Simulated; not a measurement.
# GaN (F-43m): N_i (6-fold void), q = +1

Aim: the structure, spin and electronic states of N_i (6-fold void) in GaN (F-43m) with charge +1. The model is a cell of 54 host atoms with 1 N put in.

Calculated with an electronic-structure code; plane-wave PAW DFT, r2SCAN and HSE06; relaxation and single points of a defect supercell at fixed charge in a uniform background.

### 1. Set-up

The cell holds 55 atoms: 27 Ga and 28 N. Cell: a = 9.542 Å, b = 9.542 Å, c = 9.542 Å, α = 60.0°, β = 60.0°, γ = 60.0°. It derives from GaN (space group F-43m). Nearest the centre at fractional (0.208, 0.875, 0.708): N55 at 0.00 Å, Ga35 at 1.86 Å, N6 at 1.86 Å, Ga5 at 1.86 Å, Ga23 at 1.86 Å, N18 at 1.86 Å, N36 at 1.86 Å, N34 at 2.92 Å. The cell carries charge +1.

As a file:

```xyz
55
Lattice="0.0000 6.7473 6.7473 6.7473 0.0000 6.7473 6.7473 6.7473 0.0000" Properties=species:S:1:pos:R:3 pbc="T T T"
Ga    0.0000    0.0000    0.0000
N     1.1245    1.1245    1.1245
Ga    2.2491    2.2491    0.0000
N     3.3736    3.3736    1.1245
Ga    4.4982    4.4982    0.0000
N     5.6227    5.6227    1.1245
Ga    2.2491    0.0000    2.2491
N     3.3736    1.1245    3.3736
Ga    4.4981    2.2491    2.2491
N     5.6228    3.3736    3.3736
Ga    6.7473    4.4982    2.2491
N     7.8719    5.6227    3.3736
Ga    4.4982    0.0000    4.4982
N     5.6227    1.1245    5.6227
Ga    6.7473    2.2491    4.4982
N     7.8719    3.3736    5.6227
Ga    8.9964    4.4982    4.4982
N    10.1209    5.6227    5.6227
Ga    0.0000    2.2491    2.2491
N     1.1245    3.3736    3.3736
Ga    2.2491    4.4981    2.2491
N     3.3736    5.6228    3.3736
Ga    4.4982    6.7473    2.2491
N     5.6227    7.8719    3.3736
Ga    2.2491    2.2491    4.4981
N     3.3736    3.3736    5.6228
Ga    4.4981    4.4981    4.4981
N     5.6228    5.6228    5.6228
Ga    6.7473    6.7473    4.4981
N     7.8719    7.8719    5.6228
Ga    4.4982    2.2491    6.7473
N     5.6227    3.3736    7.8719
Ga    6.7473    4.4981    6.7473
N     7.8719    5.6228    7.8719
Ga    8.9964    6.7473    6.7473
N    10.1209    7.8719    7.8719
Ga    0.0000    4.4982    4.4982
N     1.1245    5.6227    5.6227
Ga    2.2491    6.7473    4.4982
N     3.3736    7.8719    5.6227
Ga    4.4982    8.9964    4.4982
N     5.6227   10.1209    5.6227
Ga    2.2491    4.4982    6.7473
N     3.3736    5.6227    7.8719
Ga    4.4981    6.7473    6.7473
N     5.6228    7.8719    7.8719
Ga    6.7473    8.9964    6.7473
N     7.8719   10.1209    7.8719
Ga    4.4982    4.4982    8.9964
N     5.6227    5.6227   10.1209
Ga    6.7473    6.7473    8.9964
N     7.8719    7.8719   10.1209
Ga    8.9964    8.9964    8.9964
N    10.1209   10.1209   10.1209
N    10.6832    6.1850    7.3095
```

The host's dielectric constants go in as inputs: 6.00 for the electrons alone, 10.56 with the ions, computed on the host (DFPT, PBEsol).

The cell's shortest repeat is 9.5 Å.

Spin is on, and the cell's moment is fixed at 2 μB.

### 2. Relaxation, r2SCAN

Random displacements of about 0.05 Å break the site symmetry at the start, so that the relaxation can reach a distorted minimum if there is one. Forces are taken on a 2×2×2 shifted mesh. The cell holds 1 electron fewer than the neutral one, with a uniform background that keeps it neutral on the whole. The moment is locked at 2 μB to get this spin state; other moments, where tried, are runs of their own.

Input file qp1_M2.relax/input.yaml:

```yaml
crystal:
  lattice:
    - [0.0, 2.24909695, 2.24909695]
    - [2.24909695, 0.0, 2.24909695]
    - [2.24909695, 2.24909695, 0.0]
  atoms:
    - { symbol: Ga, position: [0.0, 0.0, 0.0] }
    - { symbol: "N", position: [0.25, 0.25, 0.25] }
  supercell: [3, 3, 3]
  defects:
    - { interstitial: { symbol: "N", position: [0.208333, 0.875, 0.708333] } }
total_charge: 1
basis:
  ecutwfc: 500
  xc_grid: 2
hamiltonian:
  xc: r2scan
  pseudopotentials: { kind: paw, paw: { folder: soft_1 } }
kpoints:
  mp_grid: { grid: [2, 2, 2], shift: [0.5, 0.5, 0.5] }
magnetization:
  spin_polarized: true
  initial_magnetization: 2
  spin_locking: { lock_magnetization: hard }
scf:
  occupations: { method: fixed }
  max_iter: 80
output:
  forces: true
  charged_corrections:
    epsilon: 6.0
    static_epsilon: 10.56
    defect_position: [0.208333, 0.875, 0.708333]
relax:
  f_tol: 0.02
  max_steps: 60
  random_displacement: { amplitude: 0.05, seed: 5469 }
checkpoint:
  write: "../qp1_M2.relax.run"
  compress: false
  write_wavefunctions: true
  write_every: 100000
```

Started as:

```sh
dft run input.yaml --threads 32 --pin off --max-ram 84787MiB --backend cuda --events-out ev --progress --plain --runs-dir out --max-vram 78GiB
```

Numbers of over 12 decimals in the logs are rounded to 6 here.

The program printed:

```text
[... repeated set-up lines and file paths are left out, and long positions are rounded to six places ...]
Warning: This run holds its total moment fixed (magnetization.spin_locking.lock_magnetization: hard) and mixes its density by anderson or broyden (scf.mixing.algorithm, typed or taken by auto). [...]
Engine: dft, aarch64-unknown-linux-gnu
Pseudopotentials: kind: paw
Pseudopotential: Ga, paw, valence charge 13, recommended cutoff 500 eV (meta_gga), soft_1/Ga.paw
Pseudopotential: N, paw, valence charge 5, recommended cutoff 500 eV (meta_gga), soft_1/N.paw
Functional definition: r2SCAN
  parameter k0 = 0.174
  parameter k1 = 0.065
  parameter a1 = 4.9479
  exchange = r2scan_x(k0 = k0, k1 = k1, a1 = a1)
  correlation = r2scan_c
[...]
Crystal: 55 atoms, lattice volume = 614.353 Å³
Basis set: ecut = 500 eV, 15593 PW (Γ), exchange–correlation on 144×144×144 points (8 copies of the dense FFT grid, shifted against one another)
Bands: 301, of which v1, the nominal top of the filled ones, is band 245 counted from 1 (244 counted from 0)
Symmetry: 1 space group operations
k-points: 4 of 8 (time reversal used)
Non-local potential: Ga, projectors of the file, l = 0: 2, l = 1: 2, l = 2: 3, l = 3: 1
Non-local potential: N, projectors of the file, l = 0: 2, l = 1: 2, l = 2: 1
PAW form: soft (Blöchl's): semilocal exchange-correlation on the pseudo side does not see the compensation charge
PAW frozen core: Ga, regenerated for the run's functional (the file was generated under x = pbe(κ = 0.804, μ = 0.219515), c = pbe(β = 0.066725))
PAW frozen core: N, regenerated for the run's functional (the file was generated under x = pbe(κ = 0.804, μ = 0.219515), c = pbe(β = 0.066725))
PAW one-centre angular grid: Ga, 590 points (default); XC on 160 Gauss nodes
PAW one-centre angular grid: N, 302 points (default); XC on 160 Gauss nodes
Initial density: superposition of atomic densities (chi_scale 0.1, normalization cell, long waves kept (reshape's long-wave potential 0.23 eV rms))
Starting moments: Σ|m| = 2 μB on 55 of 55 sites
Initial wavefunctions: pseudopotential atomic-orbital guess
[...]
Functional: x = r2scan, c = r2scan; τ floored in thin density (d = 2e-4 eV/Å³)
SCF iter   1: F=—  HF=-113161.760670 eV  |Δ(HF+E_count)|=         —  Δρ=6.62e-2 (↑5.94e-2 ↓6.62e-2)  dr2=7.76e1  dr2_τ=1.98e0  dr2_m=7.92e-1  M=2.000 μB ∫|m|=2.012 μB  Hψ=6346
preconditioner: auto → Resta (q_TF=auto, 2.627 Å⁻¹)  ε∞=4.4  [insulator: Δε(μ)=0.479 eV  Ē_g=18.017 eV  n_scr=168 (ndim 8)  ℏωp=33.2 eV  f_vac=0.000  ε∞_Penn≈4.4]
spin=Collinear: Resta preconditioning applied to the charge; magnetization (m = ρ↑ − ρ↓) channel mixes plain (no charge-response kernel on spin).
SCF iter   2: F=—  HF=-113149.133201 eV  |Δ(HF+E_count)|=    1.26e1  Δρ=4.01e-2 (↑4.01e-2 ↓3.85e-2)  dr2=2.66e1  dr2_τ=1.31e-1  dr2_m=5.76e-2  M=2.000 μB ∫|m|=2.216 μB  Hψ=4626  κ⁻¹=1.0e0(r=1)
[...]
SCF iter  12: F=-113146.305153 eV  HF=-113146.305138 eV  |Δ(HF+E_count)|=   8.53e-5  Δρ=2.58e-5 (↑2.58e-5 ↓2.49e-5)  dr2=6.42e-6  dr2_τ=6.84e-8  dr2_m=6.66e-8  M=2.000 μB ∫|m|=2.147 μB  Hψ=6612
SCF 1 converged in 12 iterations: F = -113146.305153 eV  dr2 = 6.42e-6
  greatest PAW one-centre occupation: 0.995 electrons in one spin orbital (limit 2), on the Ga atom at site 4 (counted from 0), in its partial waves of l = 2
relax step   1: F+E_penalty+E_count = -113146.30515347 eV  Δ(F+E_penalty+E_count) = +0.000e0 eV  max|allowed force component| = 5.066e0 eV/Å  Δτ_max = 0.0000 Å  (12 SCF iters, dr2 threshold 1.00e-5 eV, accepted)
[... the SCF cycles and remarks between the steps are left out from here to the last step ...]
relax step   2: F+E_penalty+E_count = -113148.61347605 eV  Δ(F+E_penalty+E_count) = -2.308e0 eV  max|allowed force component| = 2.531e0 eV/Å  Δτ_max = 0.1356 Å  (8 SCF iters, dr2 threshold 1.00e-4 eV, accepted)
relax step   3: F+E_penalty+E_count = -113150.03725692 eV  Δ(F+E_penalty+E_count) = -1.424e0 eV  max|allowed force component| = 3.018e0 eV/Å  Δτ_max = 0.2000 Å  (8 SCF iters, dr2 threshold 1.00e-4 eV, accepted)
relax step   4: F+E_penalty+E_count = -113151.06586584 eV  Δ(F+E_penalty+E_count) = -1.029e0 eV  max|allowed force component| = 2.002e0 eV/Å  Δτ_max = 0.1995 Å  (8 SCF iters, dr2 threshold 1.00e-4 eV, accepted)
relax step   5: F+E_penalty+E_count = -113151.62483638 eV  Δ(F+E_penalty+E_count) = -5.590e-1 eV  max|allowed force component| = 5.093e0 eV/Å  Δτ_max = 0.1940 Å  (8 SCF iters, dr2 threshold 1.00e-4 eV, accepted)
relax step   6: F+E_penalty+E_count = -113152.23969832 eV  Δ(F+E_penalty+E_count) = -6.149e-1 eV  max|allowed force component| = 1.462e0 eV/Å  Δτ_max = 0.1940 Å  (8 SCF iters, dr2 threshold 1.00e-4 eV, accepted)
relax step   7: F+E_penalty+E_count = -113152.87472690 eV  Δ(F+E_penalty+E_count) = -6.350e-1 eV  max|allowed force component| = 8.968e-1 eV/Å  Δτ_max = 0.2000 Å  (8 SCF iters, dr2 threshold 1.00e-4 eV, accepted)
relax step   8: F+E_penalty+E_count = -113153.22346101 eV  Δ(F+E_penalty+E_count) = -3.487e-1 eV  max|allowed force component| = 3.147e-1 eV/Å  Δτ_max = 0.2000 Å  (8 SCF iters, dr2 threshold 6.62e-5 eV, accepted)
relax step   9: F+E_penalty+E_count = -113153.25659298 eV  Δ(F+E_penalty+E_count) = -3.313e-2 eV  max|allowed force component| = 1.706e-2 eV/Å  Δτ_max = 0.0750 Å  (8 SCF iters, dr2 threshold 1.22e-5 eV, accepted)
[...]
relax step  10: F+E_penalty+E_count = -113153.25659477 eV  Δ(F+E_penalty+E_count) = -1.788e-6 eV  max|allowed force component| = 1.777e-2 eV/Å  Δτ_max = 0.0000 Å  (5 SCF iters, accepted)
[...]
SCF iter   2: F=-113153.256595 eV  HF=-113153.256595 eV  |Δ(HF+E_count)|=   2.64e-8  Δρ=9.45e-7 (↑8.98e-7 ↓9.45e-7)  dr2=1.22e-8  dr2_τ=6.59e-11  dr2_m=6.85e-11  M=2.000 μB ∫|m|=2.149 μB  Hψ=6271
SCF 11 converged in 2 iterations: F = -113153.256595 eV  dr2 = 1.22e-8
[...]
NSCF: frozen V_eff on 4 k-points
the band table was solved once a step of the walk had ended and its energy, with any forces and stress, was formed, with the checks that follow a solve (7761 applications of the Hamiltonian). They found nothing against the state; [...]
SCF converged after 2 iterations
Stability not checked: this state was not tested for a lower state beside it, because the mixer in use, unlike msr1, does not test its closes by its own steps (another_mixer; see scf.mixing.algorithm and scf.lower_state_search)
Magnetization: 2.0000 μB (246.0000 up, 244.0000 down)
Absolute magnetization: 2.1504 μB (∫|ρ↑−ρ↓|, with the PAW one-centre terms)
Spin contamination: 0.0114 ħ² per cell (⟨S²⟩ above its minimum at these occupations)
Per-site moments (μB) at R_I (Å): [(-0.000108362, 0.799996), (0.000391712, 0.800686), (-0.000109307, 0.800040), [... 6 left out ...]
Free energy (F): -113153.256595 eV
Harris-Foulkes:  -113153.256595 eV  (|F-HF|=2.77e-8)
Internal energy: -113153.256595 eV  (E = F + TS)
E sigma→0 (E₀):  -113153.256595 eV
Fermi energy:    10.037390 (↑ 10.037390, ↓ 9.475633) eV
--- Per-component energies (eV) ---
  E_band       = -358.698034
  E_kinetic    = 6626.081557
  E_local      = -38256.390066  (includes V_loc(G=0)·N_el)
  E_nonlocal   = -1395.895750
  E_hartree    = 24269.554679
  E_xc         = -3181.368755
  E_vxc        = -3856.061719  (∫ρ·V_xc dr)
  E_paw        = -57947.183097  (= ΣΔE_a)
  E_vpaw       = -12226.212365  (= ΣTr[D̂ρ^β])
  E_aug_tail   = 0.000538  (compensation charges beyond the density's cutoff)
  E_vtau       = 210.671924  (kinetic-family band-sum trace: ∫τ·v_τ [+ j·A + Jᵃ·Aᵃ] dr)
  E_ewald      = -43249.595122
  E_core_change = -18.460579  (= ΣΔE_core)
  E_smearing   = -0.000000  (= −TS)
  E_closure    = -0.000000  (closes the sum)
  E_deformation_potential = 18.265314  (in the stress; not in F)
  Σ components = -113153.256595   (vs F -113153.256595, Δ=0.00e0)
--- Forces (eV/Å), atoms counted from 1 ---
  atom   1  Ga     0.00283655     0.00454801     0.00634139
  atom   2  N      0.00256585    -0.00225031     0.00376117
  [... 2 atoms left out ...]
  atom   5  Ga     0.00859777    -0.00130064     0.01100281
  atom   6  N     -0.00907228    -0.00728736    -0.00942918
  [... 49 more lines of this table ...]
  max |Σ_I F_I| component: 6.02e-3 eV/Å
--- Charged-cell corrections in eV (Makov–Payne, q = +1.000 e, ε = 10.560) ---
  F (periodic)     = -113153.256595  (uncorrected; the corrections below are reported, never added to it)
  E_corr1          = +0.231646  (monopole, q²α_M/2εL)
  F Makov-Payne    = -113153.024949  (F + E_corr1; no measured alignment; for a localised charge, not one spread in a band: unchecked)
  no potential alignment in this run, which stands beside a crystal: run the host's input off dft write-host-input, and read the two finished runs by dft place-levels (neither reads a slab, a wire or a sheet, whose cell leaves a vacuum)
--- Band table (eV; the first three rows and the last of 8) ---
  k-point 0 ↑: bands = ["-12.5093", "-7.1653", "-6.7366", "-6.5946", "-6.5720", "-6.4843", "-6.4826", "-6.4472", "-6.3922", "-6.3726", [... rest cut ...]
  k-point 1 ↑: bands = ["-12.5092", "-7.0051", "-6.8427", "-6.7013", "-6.6598", "-6.5308", "-6.4407", "-6.4295", "-6.3849", "-6.3289", [... rest cut ...]
--- Relaxed structure (10 steps of the walk, 10 accepted, 0 SCFs on fresh bases) ---
  F+E_penalty+E_count = -113153.25659477 eV   max|allowed force component| = 1.777e-2 eV/Å
  atoms:
    - { symbol: Ga, position: [0.000821, 0.003604, -0.000313] }
    - { symbol: N, position: [0.085387, 0.083720, 0.084139] }
    [... 2 atoms left out ...]
    - { symbol: Ga, position: [-0.003435, 0.039710, 0.650592] }
    - { symbol: N, position: [0.087024, 0.091596, 0.750242] }
  [... 49 more lines of this table ...]
```

It took 18 s on 1 × NVIDIA GB200 with 32 threads of Arm Neoverse V2, shared host; peak memory 3.6 GiB; 93 s of CPU time.

Relaxation path:

```csv
step,energy less that of the first step (eV),largest force component (eV/Å)
1,0.0000,5.0663
2,-2.3083,2.5305
3,-3.7321,3.0182
4,-4.7607,2.0023
5,-5.3197,5.0930
6,-5.9345,1.4617
7,-6.5696,0.8968
8,-6.9183,0.3147
9,-6.9514,0.0171
10,-6.9514,0.0178
```

The atoms that moved most (Å, from the sites as typed, ahead of the random displacement, the mean shift of all atoms taken out):

```csv
atom,dx,dy,dz,length
N55,-0.552,-0.552,-1.019,1.284
N18,0.012,0.008,-0.601,0.601
Ga35,-0.131,0.151,0.242,0.314
Ga5,0.151,-0.131,0.242,0.314
Ga13,0.151,0.150,-0.180,0.278
Ga17,-0.130,-0.130,-0.178,0.256
N6,0.049,0.027,0.078,0.096
N36,0.027,0.049,0.077,0.095
```

The largest force component ends at 0.0178 eV/Å, within the tolerance of 0.02 eV/Å. The energy fell by 6.95 eV, counted from the randomly displaced start.

Neighbours of N55 at the end:

```csv
atom,distance (Å)
N18,1.268
Ga35,1.921
Ga5,1.922
Ga17,2.661
Ga13,2.661
N34,2.826
N36,2.826
N4,2.826
N6,2.827
```

Among the atoms that came to bonding distance: N18–N55 1.27 Å (from 1.86).

### 3. Single point

This run also reports how far each state near the gap is spread, and the spin density at the nuclei.

Input file qp1_M2.semi/input.yaml:

```yaml
crystal:
  checkpoint: "../qp1_M2.relax.run"
  host: checkpoint
total_charge: 1
basis:
  ecutwfc: 500
  xc_grid: 2
hamiltonian:
  xc: r2scan
  pseudopotentials: { kind: paw, paw: { folder: soft_1 } }
kpoints:
  mp_grid: { grid: [2, 2, 2], shift: [0.5, 0.5, 0.5] }
magnetization:
  spin_polarized: true
  initial_magnetization: 2
  spin_locking: { lock_magnetization: hard }
scf:
  occupations: { method: fixed }
  max_iter: 80
output:
  forces: true
  charged_corrections:
    epsilon: 6.0
    static_epsilon: 10.56
    defect_position: [0.208333, 0.875, 0.708333]
  eigenvalues: true
  eigenstates: { localisation: true }
  efg: {}
checkpoint:
  read: "../qp1_M2.relax.run"
  write: "../qp1_M2.semi.run"
  compress: false
  write_wavefunctions: false
  write_every: 100000
```

The program printed:

```text
[...]
crystal.checkpoint: the structure is that of <dir>, a `relax` run, at its step 10: its result, under r2scan at a charge of 1 e; 55 atoms read, 0 with a starting moment; crystal.structure_sha256 for this input is
[...]
device memory: the entry about to start is reckoned to put 18.5 GiB on a device that reports 161.6 GiB free (of which the cap on the GPU budget leaves the run 78.0 GiB)
GPU FFT provider: cuFFT
GPU libraries: cuBLAS 13.8.1, cuFFT 12.4.0, cuSOLVER 12.3.2
GPU matrix products: emulated (plane waves: as basis.precision tells), large ones in fixed point in workspaces of 1.00 GiB
Crystal: 55 atoms, lattice volume = 614.353 Å³
Basis set: ecut = 500 eV, 15593 PW (Γ), exchange–correlation on 144×144×144 points (8 copies of the dense FFT grid, shifted against one another)
Bands: 301, of which v1, the nominal top of the filled ones, is band 245 counted from 1 (244 counted from 0)
Symmetry: 1 space group operations
[...]
k-points: 4 of 8 (time reversal used)
[...]
Stability of the state it starts from, as read at its close in the collinear treatment: not read, because the mixer in use, unlike msr1, does not test its closes by its own steps (another_mixer); its run was given moments
Starting moments: Σ|m| = 2 μB on 55 of 55 sites; this step starts from the density that it was given
[...]
GPU buffer pool allocated for 373248 grid points (all kernels)
GPU transforms: local potential and band sums: pruned to the plane-wave sphere, on 72×72×72
[...]
SCF iter   1: F=—  HF=-113153.256595 eV  |Δ(HF+E_count)|=         —  Δρ=9.45e-7 (↑8.98e-7 ↓9.45e-7)  dr2=1.22e-8  dr2_τ=6.60e-11  dr2_m=6.87e-11  M=2.000 μB ∫|m|=2.149 μB  Hψ=5958
[...]
SCF iter   2: F=-113153.256595 eV  HF=-113153.256595 eV  |Δ(HF+E_count)|=   1.51e-8  Δρ=6.16e-7 (↑6.12e-7 ↓6.16e-7)  dr2=5.69e-9  dr2_τ=2.91e-11  dr2_m=3.01e-12  M=2.000 μB ∫|m|=2.149 μB  Hψ=5453
SCF 1 converged in 2 iterations: F = -113153.256595 eV  dr2 = 5.69e-9
[...]
this state was not tested for a lower state beside it, because the mixer in use, unlike msr1, does not test its closes by its own steps (another_mixer; see scf.mixing.algorithm and scf.lower_state_search)
SCF converged after 2 iterations
Magnetization: 2.0000 μB (246.0000 up, 244.0000 down)
Absolute magnetization: 2.1504 μB (∫|ρ↑−ρ↓|, with the PAW one-centre terms)
[...]
Per-site moments (μB) at R_I (Å): [(-0.000108365, 0.799996), (0.000391723, 0.800686), (-0.00010931, 0.800040), [... 6 left out ...]
Free energy (F): -113153.256595 eV
[...]
Internal energy: -113153.256595 eV  (E = F + TS)
E sigma→0 (E₀):  -113153.256595 eV
Fermi energy:    10.037388 (↑ 10.037388, ↓ 9.475632) eV
[...]
--- Forces (eV/Å), atoms counted from 1 ---
  atom   1  Ga     0.00283458     0.00455104     0.00634184
  atom   2  N      0.00256488    -0.00224931     0.00376047
  [... 2 atoms left out ...]
  atom   5  Ga     0.00858947    -0.00129194     0.01100903
  atom   6  N     -0.00907295    -0.00728781    -0.00942934
  [... 49 more lines of this table ...]
  max |Σ_I F_I| component: 6.03e-3 eV/Å
--- PAW observables at the nuclei: V_zz in 10²¹ V/m², potentials from the cell's mean, atoms counted from 1 ---
  atom   1  Ga V_zz =    -0.986257   η = 0.5632   by run symmetry: allowed
            electrostatic potential = -4135.439488 V   contact ρ = 191344.565302 e/Å³   contact ρ_s (e/Å³): all electrons -0.031731, valence -0.031148
  [...]
--- Charged-cell corrections in eV (Makov–Payne, q = +1.000 e, ε = 6.000 of the electrons, 10.560 with the ions) ---
[...]
E_corr1          = +0.407697  (monopole, q²α_M/2εL)
  F Makov-Payne    = n/a  (the rows are of the electrons' constant alone; dft place-levels tells what screens the charge)
[...]
--- Band table (eV; the first three rows and the last of 8) ---
[...]
```

It took 6.1 s on 1 × NVIDIA GB200 with 32 threads; peak memory 2.8 GiB; 77 s of CPU time.

States next to the filling edge at the first k-point, on the run's own zero (eigenstates.tsv). The participation number counts the atoms that a state is spread over, of 55; bands count from 0.

```csv
spin,band,energy (eV),occupation,participation,largest share on,share
down,238,8.803,1.00,35.5,N20,0.05
down,239,8.812,1.00,32.3,N8,0.05
down,240,9.002,1.00,35.1,N46,0.04
down,241,9.021,1.00,36.0,N20,0.04
down,242,9.474,1.00,32.3,N28,0.04
down,243,9.476,1.00,32.8,N40,0.05
down,244,11.725,0.00,3.4,N55,0.50
down,245,11.749,0.00,3.4,N18,0.50
down,246,12.443,0.00,53.1,N46,0.02
down,247,13.916,0.00,44.6,Ga17,0.06
down,248,14.090,0.00,44.3,Ga13,0.06
up,240,8.957,1.00,34.5,N26,0.05
up,241,8.992,1.00,35.9,N20,0.04
up,242,9.439,1.00,32.7,N44,0.05
up,243,9.453,1.00,32.7,N40,0.05
up,244,9.717,1.00,4.9,N55,0.38
up,245,9.785,1.00,5.6,N18,0.34
up,246,12.421,0.00,53.1,N46,0.02
up,247,13.887,0.00,44.3,Ga17,0.06
up,248,14.067,0.00,44.7,Ga13,0.06
up,249,14.134,0.00,39.2,Ga5,0.05
up,250,14.269,0.00,49.2,N48,0.04
```

Under r2SCAN at the first k-point of a 2×2×2 shifted mesh, the highest filled state is spin up, spread over 6 of 55 atoms, and the lowest empty one, 1.94 eV above it, is spin down, spread over 3 of 55 atoms.

The largest moments in the atoms' spheres: N55 0.38, N18 0.38, N6 0.03, N12 0.03, N36 0.03, N54 0.03 μB.

Isotropic hyperfine couplings from the contact spin densities (Fermi contact term with core polarisation, no dipolar part), the largest:

```csv
atom,isotope,distance from the centre (Å),contact spin density (e/Å³),A (MHz)
Ga13,69Ga,3.16,0.779,62.1
Ga35,69Ga,1.97,0.762,60.7
Ga17,69Ga,3.94,0.761,60.7
Ga5,69Ga,1.98,0.759,60.5
N55,14N,1.28,0.860,20.6
N18,14N,2.41,0.858,20.5
Ga51,69Ga,4.32,0.164,13.0
Ga9,69Ga,4.33,0.164,13.0
Ga53,69Ga,3.71,0.150,11.9
Ga11,69Ga,3.72,0.149,11.9
```

[end of part 1 of 2]

[Logs are printed without paths, hosts, clocks, repeated set-up lines and the standing remarks that a program may print on its own settings, such as how far it seeks lower states.]

[Hosts, paths, dates, database ids (printed as entryN), source tags and the programs' standing remarks are cut or masked in the printed files.]

[A defect's name tells the site on which it was built; relaxed atoms can leave that site.]

[For some hosts the program warned that the k-mesh of the response run may be too coarse for force constants and the static dielectric constant; such warnings are not shown here.]
